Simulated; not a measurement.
# The (100) face of bcc W (10-atom slab): surface electronic structure, part 2 of 3

Aim: the bands that angle-resolved photoemission would see on the (100) face of bcc W (10-atom slab), and the vacuum level. Spin–orbit coupling is left out of the bands unless a step names it.

What experiments report for this system:
- Band energy, Swanson peak, energy below Fermi level (Ref. 1): 0.37 eV (field emission energy spectroscopy; clean tungsten facet, earlier experiment; literature value; field emission peak position, energy given as positive below Fermi level). Quoted in “Surface States and Resonances in Field Emission from Low Index Facets of Clean Tungsten”, 2001, arxiv:cond-mat/0105500.

DFT, PBE, plane-wave PAW, default files, scalar-relativistic (the session's first sound run).

So far, work function, upper face (eV): step 3 (relaxing the atoms) 4.15.

### 4. Layer-resolved bands, DOS and potential (continued)

Maxima picked by a test of local sharpness, so broad peaks and shoulders can be missing; peaks within 0.45 eV of a curve's cut are left out. Valence peaks, by row:

```
photon energy (eV)  binding energy (eV)  height (% of the maximum within 13 eV)  main shell  its share (%)
              21.2                 4.45                                   56.49        W 5d          99.78
              21.2                 3.05                                     100        W 5d          99.88
              21.2                 2.15                                   90.82        W 5d          99.74
              21.2                 0.35                                   66.66        W 5d          99.67
              40.8                  4.2                                   57.32        W 5d          99.78
              40.8                 3.05                                     100        W 5d          99.92
              40.8                  2.2                                   92.45        W 5d          99.83
              40.8                 0.35                                   81.91        W 5d          99.82
               900                  4.5                                   57.97        W 5d          96.73
               900                  3.1                                     100        W 5d          99.49
               900                 2.15                                   91.39        W 5d          98.45
               900                 0.35                                   64.56        W 5d          98.47
              1487                  4.5                                      58        W 5d          96.63
              1487                  3.1                                     100        W 5d          99.46
              1487                 2.15                                   91.34        W 5d          98.38
              1487                 0.35                                   63.87        W 5d          98.39
              5415                  4.5                                   60.34        W 5d           92.2
              5415                  3.1                                     100        W 5d          98.73
              5415                 2.15                                   92.63        W 5d          96.19
              5415                 0.35                                      64        W 5d          96.23
```

The planar mean, electrostatic potential oscillates, so the rows of the table below give means over windows of 1.54 Å about each position, cut where the curve ends. Its maxima inside the range that stand out by 2 % of the span (Å: eV): 8.8: -12.1, 10.4: -8.79, 11.9: -9.40, 13.6: -9.57, 15.1: -9.57, 16.7: -9.57, 18.3: -9.40, 19.9: -8.79, 21.4: -12.1. Its minima: 8.1: -15.1, 9.5: -15.5, 11.2: -15.2, 12.7: -15.3, 14.3: -15.4, 16.0: -15.4, 17.5: -15.3, 19.0: -15.2, 20.7: -15.5, 22.1: -15.1.

From the Fermi level. The planar mean, electrostatic potential by z; means over each step:

```
z (Å)  planar mean, electrostatic potential (eV)
 0.77                                       4.13
 2.31                                       4.13
 3.85                                       4.12
 5.39                                       3.96
 6.93                                     -0.697
 8.47                                      -13.4
10.01                                      -12.2
11.55                                      -12.4
13.09                                      -12.6
14.63                                      -12.6
16.17                                      -12.6
17.71                                      -12.5
19.25                                      -12.4
20.79                                      -13.2
22.33                                      -10.8
23.87                                       2.71
25.41                                       4.08
26.95                                       4.13
28.49                                       4.13
30.03                                       4.13
```

Shapes are the site's partial DOS without matrix elements, which overweights lines from ligand s bands. Intensity, W L-beta5 against emission energy less the core level's binding energy, zero at the Fermi level; read off at these points:

```
emission energy less the core level's binding energy (eV)  intensity, W L-beta5 (% of the unpolarised maximum)
                                                   -11.00                                                 12.7
                                                   -10.50                                                 14.4
                                                   -10.00                                                 16.5
                                                    -9.50                                                 19.0
                                                    -9.00                                                 22.0
                                                    -8.50                                                 25.7
                                                    -8.00                                                 30.2
                                                    -7.50                                                 35.7
                                                    -7.00                                                 42.2
                                                    -6.50                                                 49.7
                                                    -6.00                                                 58.1
                                                    -5.50                                                 66.9
                                                    -5.00                                                 75.7
                                                    -4.50                                                 83.9
                                                    -4.00                                                 91.1
                                                    -3.50                                                 96.5
                                                    -3.00                                                 99.5
                                                    -2.68                                                100.0
                                                    -2.50                                                 99.7
                                                    -2.00                                                 96.9
                                                    -1.50                                                 91.4
                                                    -1.00                                                 83.8
                                                    -0.50                                                 74.7
                                                     0.00                                                 65.1
                                                     0.50                                                 55.6
                                                     1.00                                                 46.8
```

Shapes are the site's partial DOS without matrix elements, which overweights lines from ligand s bands. Emission peaks, by row:

```
     line  energy (eV)  height (%)
W L-beta5         -2.7         100
```

Recipe: projected DOS times atomic cross section and asymmetry factor (unpolarised light, 60° from the beam), occupied states only, Fermi edge at 300 K, a Lorentzian width of 0.05 eV growing by 0.05 eV per eV of binding energy, and a resolution of 0.15 eV. Each atom is damped by exp[−depth/(λ cos θ)], θ = 0° from the normal, λ from the universal curve. Curves are cut 10 eV under the photon energy, above any shell that the free atom's threshold puts out of reach, or at the lower edge of the window: 11.2 eV at 21.2 eV, 11.2 eV at 40.8 eV, 11.2 eV at 900 eV, 11.2 eV at 1486.7 eV and 11.2 eV at 5414.7 eV. A star in tables and legends marks shells that hold the states left over by the projection (2.2 % of the filled ones), a stand-in for orbitals that the files don't project on. Matrix elements of the solid and inelastic losses aren't modelled, nor non-dipole terms, which matter above 3 keV.

How the area divides among the shells (%):

```
shell  21.2 eV  40.8 eV  900 eV  1486.7 eV  5414.7 eV
 W 6s      0.1      0.1     2.9        3.0        6.9
 W 5d     99.7     99.8    96.9       96.8       92.5
```

Regions along c: top from 19.9 to 26.1 Å, middle from 12.9 to 17.4 Å.

States with weight above 0.08 nearest the zero at M of the zone, within the window kept, -8.0 to 1.4 eV (levels that the program groups as degenerate share a row):

```
E (eV)  weight, total  weight, top  weight, middle
 -3.52           2.00         0.15            0.56
 -3.50           2.00         0.35            0.74
 -3.38           2.00         0.31            0.39
 -3.05           2.00         0.43            0.59
 -2.65           2.00         0.63            0.21
 -2.64           2.00         0.59            0.34
 -2.21           2.00         0.64            0.39
 -1.60           2.00         0.52            0.52
 -0.74           2.00         0.36            0.42
  0.19           2.00         0.18            0.99
```

States with weight above 0.08 nearest the zero at Γ of the zone, within the window kept, -8.0 to 1.4 eV (levels that the program groups as degenerate share a row):

```
E (eV)  weight, total  weight, top  weight, middle
 -0.81           1.00         0.26            0.07
 -0.72           2.00         0.55            0.46
 -0.62           1.00         0.19            0.24
 -0.46           1.00         0.30            0.31
 -0.34           2.00         0.64            0.33
 -0.25           1.00         0.49            0.00
 -0.24           1.00         0.49            0.00
  0.18           2.00         0.55            0.45
  0.19           1.00         0.20            0.27
  0.60           1.00         0.28            0.31
```

States with weight above 0.08 nearest the zero at X of the zone, within the window kept, -8.0 to 1.4 eV (levels that the program groups as degenerate share a row):

```
E (eV)  weight, total  weight, top  weight, middle
 -2.49           2.00         0.39            0.31
 -2.32           2.00         0.53            0.57
 -1.84           2.00         0.52            0.57
 -1.45           2.00         0.43            0.62
 -0.77           2.00         0.50            0.47
 -0.43           2.00         0.41            0.40
 -0.25           2.00         0.22            0.68
  0.25           2.00         0.38            0.82
  0.80           2.00         0.41            0.43
  1.39           2.00         0.60            0.41
```

The largest force component on a free atom is 0.088 eV/Å, so the geometry isn't quite at rest for these settings. At the Fermi level the DOS is 6.99 states/eV a cell, and on the broadened curves W 5d holds 86 % of the total there.

### 5. With PBEsol

This step: DFT, PBEsol, plane-wave PAW, default files, scalar-relativistic.

The run is repeated with PBEsol on the same cell, to see how much the levels hang on the functional.

input.yaml reads:

```yaml
crystal:
  lattice:
    - [3.16469, 0.0, 0.0]
    - [0.0, 3.16469, 0.0]
    - [0.0, 0.0, 30.241105]
  atoms:
    - { symbol: W, position: [1.0, 1.0, 0.7319124239] }
    - { symbol: W, position: [0.5, 0.5, 0.6849078347] }
    - { symbol: W, position: [1.0, 1.0, 0.6310362077] }
    - { symbol: W, position: [0.5, 0.5, 0.578486467] }
    - { symbol: W, position: [1.0, 1.0, 0.526162156] }
    - { symbol: W, position: [0.5, 0.5, 0.473837844] }
    - { symbol: W, position: [1.0, 1.0, 0.421513533] }
    - { symbol: W, position: [0.5, 0.5, 0.3689637923] }
    - { symbol: W, position: [1.0, 1.0, 0.3150921653] }
    - { symbol: W, position: [0.5, 0.5, 0.2680875761] }
kpoints:
  mp_grid: { grid: [12, 12, 1] }
scf:
  occupations: { method: fermi_dirac, width: 0.05 }
  n_extra_bands: 11
hamiltonian:
  xc: pbesol
  pseudopotentials: { kind: paw }
output:
  forces: true
  write_potential: true
  volumetric_format: []
  eigenstates:
    kpoints:
      - [0.5, 0.5, 0.0]
      - [0.475, 0.475, 0.0]
      - [0.45, 0.45, 0.0]
      - [0.425, 0.425, 0.0]
      - [0.4, 0.4, 0.0]
      - [0.375, 0.375, 0.0]
      # [... 40 more points ...]
      - [0.5, 0.42857143, 0.0]
      - [0.5, 0.46428571, 0.0]
    e_range: [-8.0, 4.0]
    unfold:
      supercell_matrix: [[1, 0, 0], [0, 1, 0], [0, 0, 1]]
      layers:
        axis: 3
        edges: [0.135817, 0.342028, 0.426059, 0.573941, 0.657971, 0.864182]
```

The run is started by

```
dft run input.yaml --threads 4 --pin off --max-ram 14336MiB --backend cpu --events-out ev --progress --plain --runs-dir out
```

Run time: 32 s. Hardware: 4 threads of Arm Neoverse V1, shared host; peak memory 1.1 GiB; 2.1 min of CPU time.

This step gave:

* free energy: -102560.2088 eV
* energy at zero smearing: -102560.1798 eV
* smearing term TS: 0.05797 eV
* Fermi energy: 9.747 eV
* work function, upper face: 4.226 eV
* work function, lower face: 4.226 eV

A(k,E), total over k along the path and E. Zero: Fermi level.

Ten even steps from '0' (0.1 eV⁻¹) to '9' (13.7 eV⁻¹), each cell a mean:
```
543222443221111001234444444455
022222233322223444333322232220
003111123343334454332222222100
000310112333334543332222210100
210133222344444323333334211012
011012233457775321244443320110
222000011235753343333333121222
112200112357676434532222223211
222333234552124566433333344322
345554456421112344344322454443
545677663100000133334555433345
556789731111111112344456667765
876544542100001111122223334678
222233343332222111111112223322
222333234322222333322211133222
111122223333333443211123542111
222211111333333321112445532222
111111110012221111134332011221
110011100100000011232210000011
000000110001111001200000000000
000000010000000011000000000000
000000000010000011000000000000
```
Columns: k along the path (Å⁻¹) from 0 to 3.39; rows upwards: E (eV) from -7.7 to 2.03.

Peaks of A(k,E) at the labelled points: for each region the eleven nearest the zero at most, each over 6 % of that point's highest, and the highest may be left out; weight and spread sum the levels within three half widths or 0.3 eV, so near peaks share levels. Peaks of the spectral function, the first 40 of 91 rows:

```
point  weight on  E (eV)  A (1/eV)  weight near the peak  rms spread of levels (eV)
    M      total   -4.48     4.944                     2                          0
    M      total    -3.5      15.9                     8                      0.062
    M      total   -3.06     7.427                    10                      0.361
    M      total   -2.64     10.14                     8                        0.3
    M      total    -2.2     5.866                     6                      0.207
    M      total    -1.6     5.018                     2                          0
    M      total   -0.72     4.704                     2                          0
    M      total     0.2     4.591                     2                          0
    M        top   -4.48     1.119                 0.477                          0
    M        top   -3.46     1.791                 1.269                      0.202
    M        top   -3.04     1.526                 1.966                      0.285
    M        top   -2.64     2.939                 2.294                      0.289
    M        top    -2.2     1.771                  1.86                      0.209
    M        top    -1.6     1.297                 0.521                          0
    M        top   -0.72     0.858                 0.357                          0
    M        top     0.2     0.466                 0.177                          0
    M     middle   -5.34     0.733                 0.248                          0
    M     middle   -4.48     1.427                 0.565                          0
    M     middle   -3.52     6.494                 3.196                      0.051
    M     middle   -3.06     2.148                  2.28                       0.34
    M     middle   -2.64     1.657                 1.533                      0.333
    M     middle    -2.2     1.174                 0.943                      0.216
    M     middle    -1.6     1.285                 0.522                          0
    M     middle   -0.72      1.03                 0.421                          0
    M     middle     0.2     2.164                 0.988                          0
    Γ      total   -4.18     5.863                     3                       0.07
    Γ      total   -3.18     2.553                     1                          0
    Γ      total   -1.96     2.965                     1                          0
    Γ      total   -1.14      13.6                    10                      0.189
    Γ      total   -0.72     11.08                    10                      0.265
    Γ      total   -0.32        11                     8                       0.19
    Γ      total    0.18     8.242                     6                      0.283
    Γ      total    0.56     4.178                     4                      0.171
    Γ      total    1.04     7.174                     3                      0.019
    Γ      total     1.5      3.13                     2                      0.229
    Γ      total    2.08      2.56                     1                          0
    Γ        top   -4.92      1.02                 0.737                      0.216
    Γ        top    -4.2     1.802                 1.001                      0.076
    Γ        top   -3.18      0.42                 0.152                          0
    Γ        top   -1.96     0.427                 0.139                          0
```

(Part 2 of 3 ends here.)

[Logs are printed without paths, hosts, clocks, repeated set-up lines and the standing remarks that a program may print on its own settings, such as how far it seeks lower states.]

[Hosts, paths, dates, database ids (printed as entryN), source tags and the programs' standing remarks are cut or masked in the printed files.]

[Maps of the electrostatic potential energy from the program leave out the sawtooth potential of an applied field or a dipole correction, so their vacuum need not be flat; work functions include it.]
